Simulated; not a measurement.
# BP (F-43m): Sb_P, q = 0, part 2 of 2

Aim: the structure, spin and electronic states of Sb_P in BP (F-43m) with charge 0. The model is a cell of 54 host atoms with 1 P taken out and 1 Sb put in.

Plane-wave PAW DFT, r2SCAN; relaxation and single points of a defect supercell.

So far: Set-up; Geometry, r2SCAN.

## Step 3: Levels and charges at this geometry

Level of this step: plane-wave PAW DFT, r2SCAN; single point of a neutral defect supercell on the structure relaxed with r2SCAN; PAW set soft_1.

This run also reports how far each state near the gap is spread.

Contents of q0.point/input.yaml:

```yaml
crystal:
  checkpoint: "../q0.relax.run"
  host: checkpoint
basis:
  ecutwfc: 500
  xc_grid: 2
hamiltonian:
  xc: r2scan
  pseudopotentials: { kind: paw, paw: { folder: soft_1 } }
kpoints:
  mp_grid: { grid: [2, 2, 2], shift: [0.5, 0.5, 0.5] }
scf:
  occupations: { method: fixed }
  max_iter: 80
output:
  forces: true
  eigenvalues: true
  charged_corrections:
    epsilon: 9.31
    static_epsilon: 9.42
    defect_position: [0.25, 0.583333, 0.583333]
  eigenstates: { localisation: true }
  populations: true
  band_densities: [{ bands: [v1, v1] }, { bands: [c1, c1] }]
  write_density: true
  write_potential: true
  volumetric_format: npy
  elf: true
checkpoint:
  read: "../q0.relax.run"
  write: "../q0.point.run"
  compress: false
  write_wavefunctions: false
  write_every: 100000
```

Run with:

```bash
$ dft run input.yaml --threads 4 --pin off --max-ram 7536MiB --backend cpu --events-out ev --progress --plain --runs-dir out
```

Numbers of over 12 decimals in the logs are rounded to 6 here.

Output:

```text
[...]
crystal.checkpoint: the structure is that of <dir>, a `relax` run, at its step 4: its result, under r2scan at a charge of 0 e; 54 atoms read, 0 with a starting moment; crystal.structure_sha256 for this input is
[...]
Crystal: 54 atoms, lattice volume = 630.129 Å³
Basis set: ecut = 500 eV, 16049 PW (Γ), exchange–correlation on 144×144×144 points (8 copies of the dense FFT grid, shifted against one another)
Bands: 167, of which v1, the nominal top of the filled ones, is band 113 counted from 1 (112 counted from 0)
Symmetry: 1 space group operations
[...]
k-points: 4 of 8 (time reversal used)
[...]
SCF iter   1: F=—  HF=-30487.805261 eV  |F-HF|=—  |Δ(HF+E_count)|=         —  Δρ=6.87e-7  dr2=2.93e-9  dr2_τ=6.35e-11  ethr=4.11e-12  ⟨swp⟩=3.0  Hψ=1581  notcnv=0
[...]
SCF iter   2: F=-30487.805261 eV  HF=-30487.805261 eV  |F-HF|=5.89e-10  |Δ(HF+E_count)|=   1.00e-9  Δρ=4.36e-7  dr2=1.15e-9  dr2_τ=2.34e-11  ethr=1.30e-12  ⟨swp⟩=8.0  Hψ=3076  notcnv=0
SCF 1 converged in 2 iterations: F = -30487.805261 eV  dr2 = 1.15e-9
[...]
SCF converged after 2 iterations
Free energy (F): -30487.805261 eV
[...]
Internal energy: -30487.805261 eV  (E = F + TS)
E sigma→0 (E₀):  -30487.805261 eV
Fermi energy:    9.416255 eV
[...]
--- Forces (eV/Å), atoms counted from 1 ---
  atom   1  B      0.00104809    -0.00054392    -0.00180038
  atom   2  P     -0.00064368     0.00137797    -0.00028224
  [... 1 atom left out ...]
  atom   4  P     -0.00002796     0.00174524    -0.00048202
  [... 1 atom left out ...]
  atom   6  P     -0.00191608     0.00224645    -0.00169888
  [... 1 atom left out ...]
  atom   8  P      0.00126281     0.00260076     0.00342456
  [... 1 atom left out ...]
  atom  10  Sb    -0.00440576     0.00222122    -0.00200395
  [... 6 atoms left out ...]
  atom  17  B      0.00139434    -0.00015185    -0.00477607
  [... 4 atoms left out ...]
  atom  22  P     -0.00061046    -0.00303685    -0.00043852
  [... 3 atoms left out ...]
  atom  26  P      0.00142087    -0.00076920     0.00119455
  [... 2 atoms left out ...]
  atom  29  B      0.00225129    -0.00423352     0.00484153
  [... 3 atoms left out ...]
  atom  33  B      0.00271003     0.00142949    -0.00522599
  [... 1 atom left out ...]
  atom  35  B      0.00037857     0.00213063     0.00035175
  [... 19 atoms left out ...]
  max |Σ_I F_I| component: 3.67e-3 eV/Å
--- Band table (eV) ---
[...]
[... further k-points left out ...]
--- Löwdin populations: 54 sites ---
  site symbol       q [e]
     0      B      3.6374
     1      P      4.3017
  [... 1 atom left out ...]
     3      P      4.2806
  [... 1 atom left out ...]
     5      P      4.2805
  [... 1 atom left out ...]
     7      P      4.2806
  [... 1 atom left out ...]
     9     Sb     13.9146
  [... 6 atoms left out ...]
    16      B      3.7612
  [... 4 atoms left out ...]
    21      P      4.2807
  [... 3 atoms left out ...]
    25      P      4.2806
  [... 2 atoms left out ...]
    28      B      3.7612
  [... 3 atoms left out ...]
    32      B      3.7611
  [... 1 atom left out ...]
    34      B      3.7597
  [... 19 atoms left out ...]
  spilling = 0.007822 (of n_electrons = 226.000000)
--- Band densities, each state counted as filled ---
  window                                       electrons  max residual (eV)  cut levels
  bands: [v1, v1]                               2.000000             1.3e-9           1
  bands: [c1, c1]                               2.000000             1.6e-5           0
```

The job ended after 33 s (4 threads of Arm Neoverse V1, shared host; peak memory 2.7 GiB; 2.1 min of CPU time).

States next to the filling edge at the first k-point, on the run's own zero (eigenstates.tsv). The participation number counts the atoms that a state is spread over, of 54; bands count from 0.

| spin | band | energy (eV) | occupation | participation | largest share on | share |
| --- | --- | --- | --- | --- | --- | --- |
| both | 107 | 8.111 | 2.00 | 42.2 | B11 | 0.04 |
| both | 108 | 8.520 | 2.00 | 35.3 | B17 | 0.08 |
| both | 109 | 8.520 | 2.00 | 35.3 | B33 | 0.07 |
| both | 110 | 8.656 | 2.00 | 37.7 | B35 | 0.07 |
| both | 111 | 9.415 | 2.00 | 43.3 | B17 | 0.06 |
| both | 112 | 9.416 | 2.00 | 43.3 | B33 | 0.05 |
| both | 113 | 11.335 | 0.00 | 53.6 | P36 | 0.02 |
| both | 114 | 11.339 | 0.00 | 53.1 | P36 | 0.02 |
| both | 115 | 11.339 | 0.00 | 53.1 | P36 | 0.02 |
| both | 116 | 11.669 | 0.00 | 50.0 | B21 | 0.03 |
| both | 117 | 11.669 | 0.00 | 50.0 | B5 | 0.03 |

Under r2SCAN at the first k-point of a 2×2×2 shifted mesh, the highest filled state is spread over 43 of 54 atoms, and the lowest empty one, 1.92 eV above it, is spread over 54 of 54 atoms.

Löwdin populations of the atoms near the centre, and their excess over far atoms of the same element, which can also hold differences between inequivalent host sites (the log counts sites from 0):

| atom | distance from the centre (Å) | electrons | excess |
| --- | --- | --- | --- |
| Sb10 | 0.01 | 13.915 | - |
| B29 | 2.14 | 3.761 | 0.119 |
| B33 | 2.14 | 3.761 | 0.119 |
| B17 | 2.14 | 3.761 | 0.119 |
| B35 | 2.15 | 3.760 | 0.118 |
| P4 | 3.23 | 4.281 | -0.019 |
| P22 | 3.23 | 4.281 | -0.019 |
| P8 | 3.23 | 4.281 | -0.019 |

Smooth density of the highest filled band in the ac plane at fractional y = 0.583, through the centre, with atoms of P and Sb within 0.45 Å of it.

Ten steps, logarithmic in the rise over the least value, from '0' (0.01 × 1e-2 Å⁻³) to '9' (2.43 × 1e-2 Å⁻³), each cell a mean:
```
256787543367887410368999622
324666323235777422146888534
521344466423444455313454577
741113688752113578640014788
753222478863102578752014788
766654357775321467764313578
788887534676653246777642356
799998642367876323578875223
589988851246888533368997422
357877986534677434346787433
434664798763345456533566456
641344578875313577642123578
752024789986412467752002478
754213689986410357754200357
665542368986543235665542135
467776335777776423567765312
156787532367898632256777421
125676422246888523224676322
411344565324666467631344455
641014788631233699863012577
752003689862002689974101477
753212478874201479975421357
665543346776542257877764135
567776433577775213578997412
```
Columns run along a (9.6 Å), rows up along c (9.6 Å). Atoms in or near the plane, at fractional coordinates: P at (0.25, 0.25), Sb at (0.25, 0.58), P at (0.25, 0.92), P at (0.59, 0.25), P at (0.59, 0.58), P at (0.58, 0.92), P at (0.92, 0.25), P at (0.91, 0.58), P at (0.91, 0.92).

Smooth density of the lowest empty band in the ac plane at fractional y = 0.583, through the centre, with atoms of P and Sb within 0.45 Å of it.

Ten steps, logarithmic in the rise over the least value, from '_' (0.77 × 1e-3 Å⁻³) to '@' (9.16 × 1e-3 Å⁻³), each cell a mean:
```
======++##%%####**++++****##########********####**++--
**++++**##%%++--++++++++##%%%%++==####**++**####==..++
%%##**##%%@@@@**********##%%@@@@**##%%##****##%%##++##
%%%%####%%@@@@%%##########%%@@@@%%%%%%####**##%%%%####
################****##########%%####%%%%##******##****
**##******++++++++**##########******##%%%%##******++++
******++========++**########****++**##%%%%####******++
++++==--======++****##****####**++++**############**++
------==++**++==++**++++**##**++++******++++******++==
++==++******==--==++====**%%%%**--####**++**##%%++::++
########%%##--++**====++**%%@@@@**%%%%##**##%%@@@@++##
%%%%%%%%%%%%##****====++**##@@@@####@@%%####%%@@@@%%**
##%%%%%%%%%%##**==--==****######****%%%%%%####%%%%##**
##%%%%%%%%##**++--==++**######**++++##%%%%%%####****++
**%%%%%%%%%%**==--++****##%%##**++==##%%%%######**++++
++**####%%%%##==--++****##%%%%##++==**##########**====
==++++++**##**====++++++**######==--++**********++==--
++++++##%%%%++::++****++**####++__++********%%%%++..==
******##@@@@%%++**##******##%%##==**####**##%%@@@@****
########%%@@@@##**####****##%%%%##############%%@@%%**
**############****######******####**################**
##%%%%%%%%##**++++##%%%%####********############******
##%%%%%%%%%%##++**##%%%%%%####****##%%%%########******
**######%%@@%%******##%%%%%%%%##**####%%######%%##**++
```
Columns run along a (9.6 Å), rows up along c (9.6 Å). Atoms in or near the plane, at fractional coordinates: P at (0.25, 0.25), Sb at (0.25, 0.58), P at (0.25, 0.92), P at (0.59, 0.25), P at (0.59, 0.58), P at (0.58, 0.92), P at (0.92, 0.25), P at (0.91, 0.58), P at (0.91, 0.92).

Electrostatic potential energy in the ac plane at fractional y = 0.583, through the centre, with atoms of P and Sb within 0.45 Å of it. With pseudopotentials it is smooth inside the atoms' cores, unlike the true potential.

Ten even steps from '0' (-40 eV) to '9' (11 eV), each cell a mean:
```
888850026888851026888840026
799961001699961002799950002
599984000489984000589984000
689998533589998522589998533
899999987899999987899999987
899999998889999998899999998
789887898778998998779998998
788753468878875578768875578
899732124889851026888841026
799842112589961001699950002
599973211379984000489984000
689997422379998532589998523
899999865689999987899999987
899999998899999998899999998
779999999889999998779998998
778875688778875678778875578
888851026888851026888851026
799961002799961002799961001
589984000589984000489984000
689998522589998522589998522
899999987899999987899999987
899999998899999998899999998
779998998779999998779998998
768875578768875578768865578
```
Columns run along a (9.6 Å; values clipped at the 3rd and 97th percentile), rows up along c (9.6 Å). Atoms in or near the plane, at fractional coordinates: P at (0.25, 0.25), Sb at (0.25, 0.58), P at (0.25, 0.92), P at (0.59, 0.25), P at (0.59, 0.58), P at (0.58, 0.92), P at (0.92, 0.25), P at (0.91, 0.58), P at (0.91, 0.92).

From the caveats of place-levels on the r2SCAN run of this state at a 2×2×2 shifted mesh, each cut to its opening words:

- charge 0: its alignment with the host at atomic sites is doubtful: the mean over the far sites moves by +0.1721 eV from their farther parts to their nearer, more than [...]

## Step 4: What came out

* charge: 0
* total moment: none, the run has no spin polarisation
* energy gained in the first finished relaxation of this state as set up: 3.00 eV, from the randomly displaced start
* largest displacement from the ideal sites: 0.18 Å
* neighbours of Sb10: B 2.14, B 2.14, B 2.14, B 2.14, P 3.23, P 3.23, P 3.23, P 3.23, P 3.23, P 3.24, P 3.24, P 3.24, P 3.24, P 3.24 Å
* move of Sb10 off its site: 0.00 Å
* highest filled state at the first k-point: spread over 43 of 54 atoms
* lowest empty state at the first k-point: 1.92 eV above it, spread over 54 of 54 atoms

In words: At charge 0 the cell relaxes by 3.00 eV from its start (a figure that depends in part on that start) in its first finished relaxation; after the last one (r2SCAN) atoms stand up to 0.18 Å from the ideal sites; at the first k-point the highest filled state is spread over 43 of 54 atoms and the lowest empty one lies 1.92 eV above it. place-levels (r2SCAN) holds charge 0 at 0 μB, and puts (+1/0) at -0.04 eV (with band filling) and (0/−1) at 1.44 eV (with band filling) above the valence top, with a gap of 1.41 eV. The energy fell by 3.002 eV from the randomly displaced start; against the sites as typed, B35 ends farthest off, by 0.18 Å, once the mean shift is taken out. Keep in mind: r2SCAN makes the gap too small and tends to spread out bound carriers; spin–orbit coupling, which can matter with heavy atoms, is left out.

[Logs are printed without paths, hosts, clocks, repeated set-up lines and the standing remarks that a program may print on its own settings, such as how far it seeks lower states.]

[Hosts, paths, dates, database ids (printed as entryN), source tags and the programs' standing remarks are cut or masked in the printed files.]

[A defect's name tells the site on which it was built; relaxed atoms can leave that site.]

[For some hosts the program warned that the k-mesh of the response run may be too coarse for force constants and the static dielectric constant; such warnings are not shown here.]
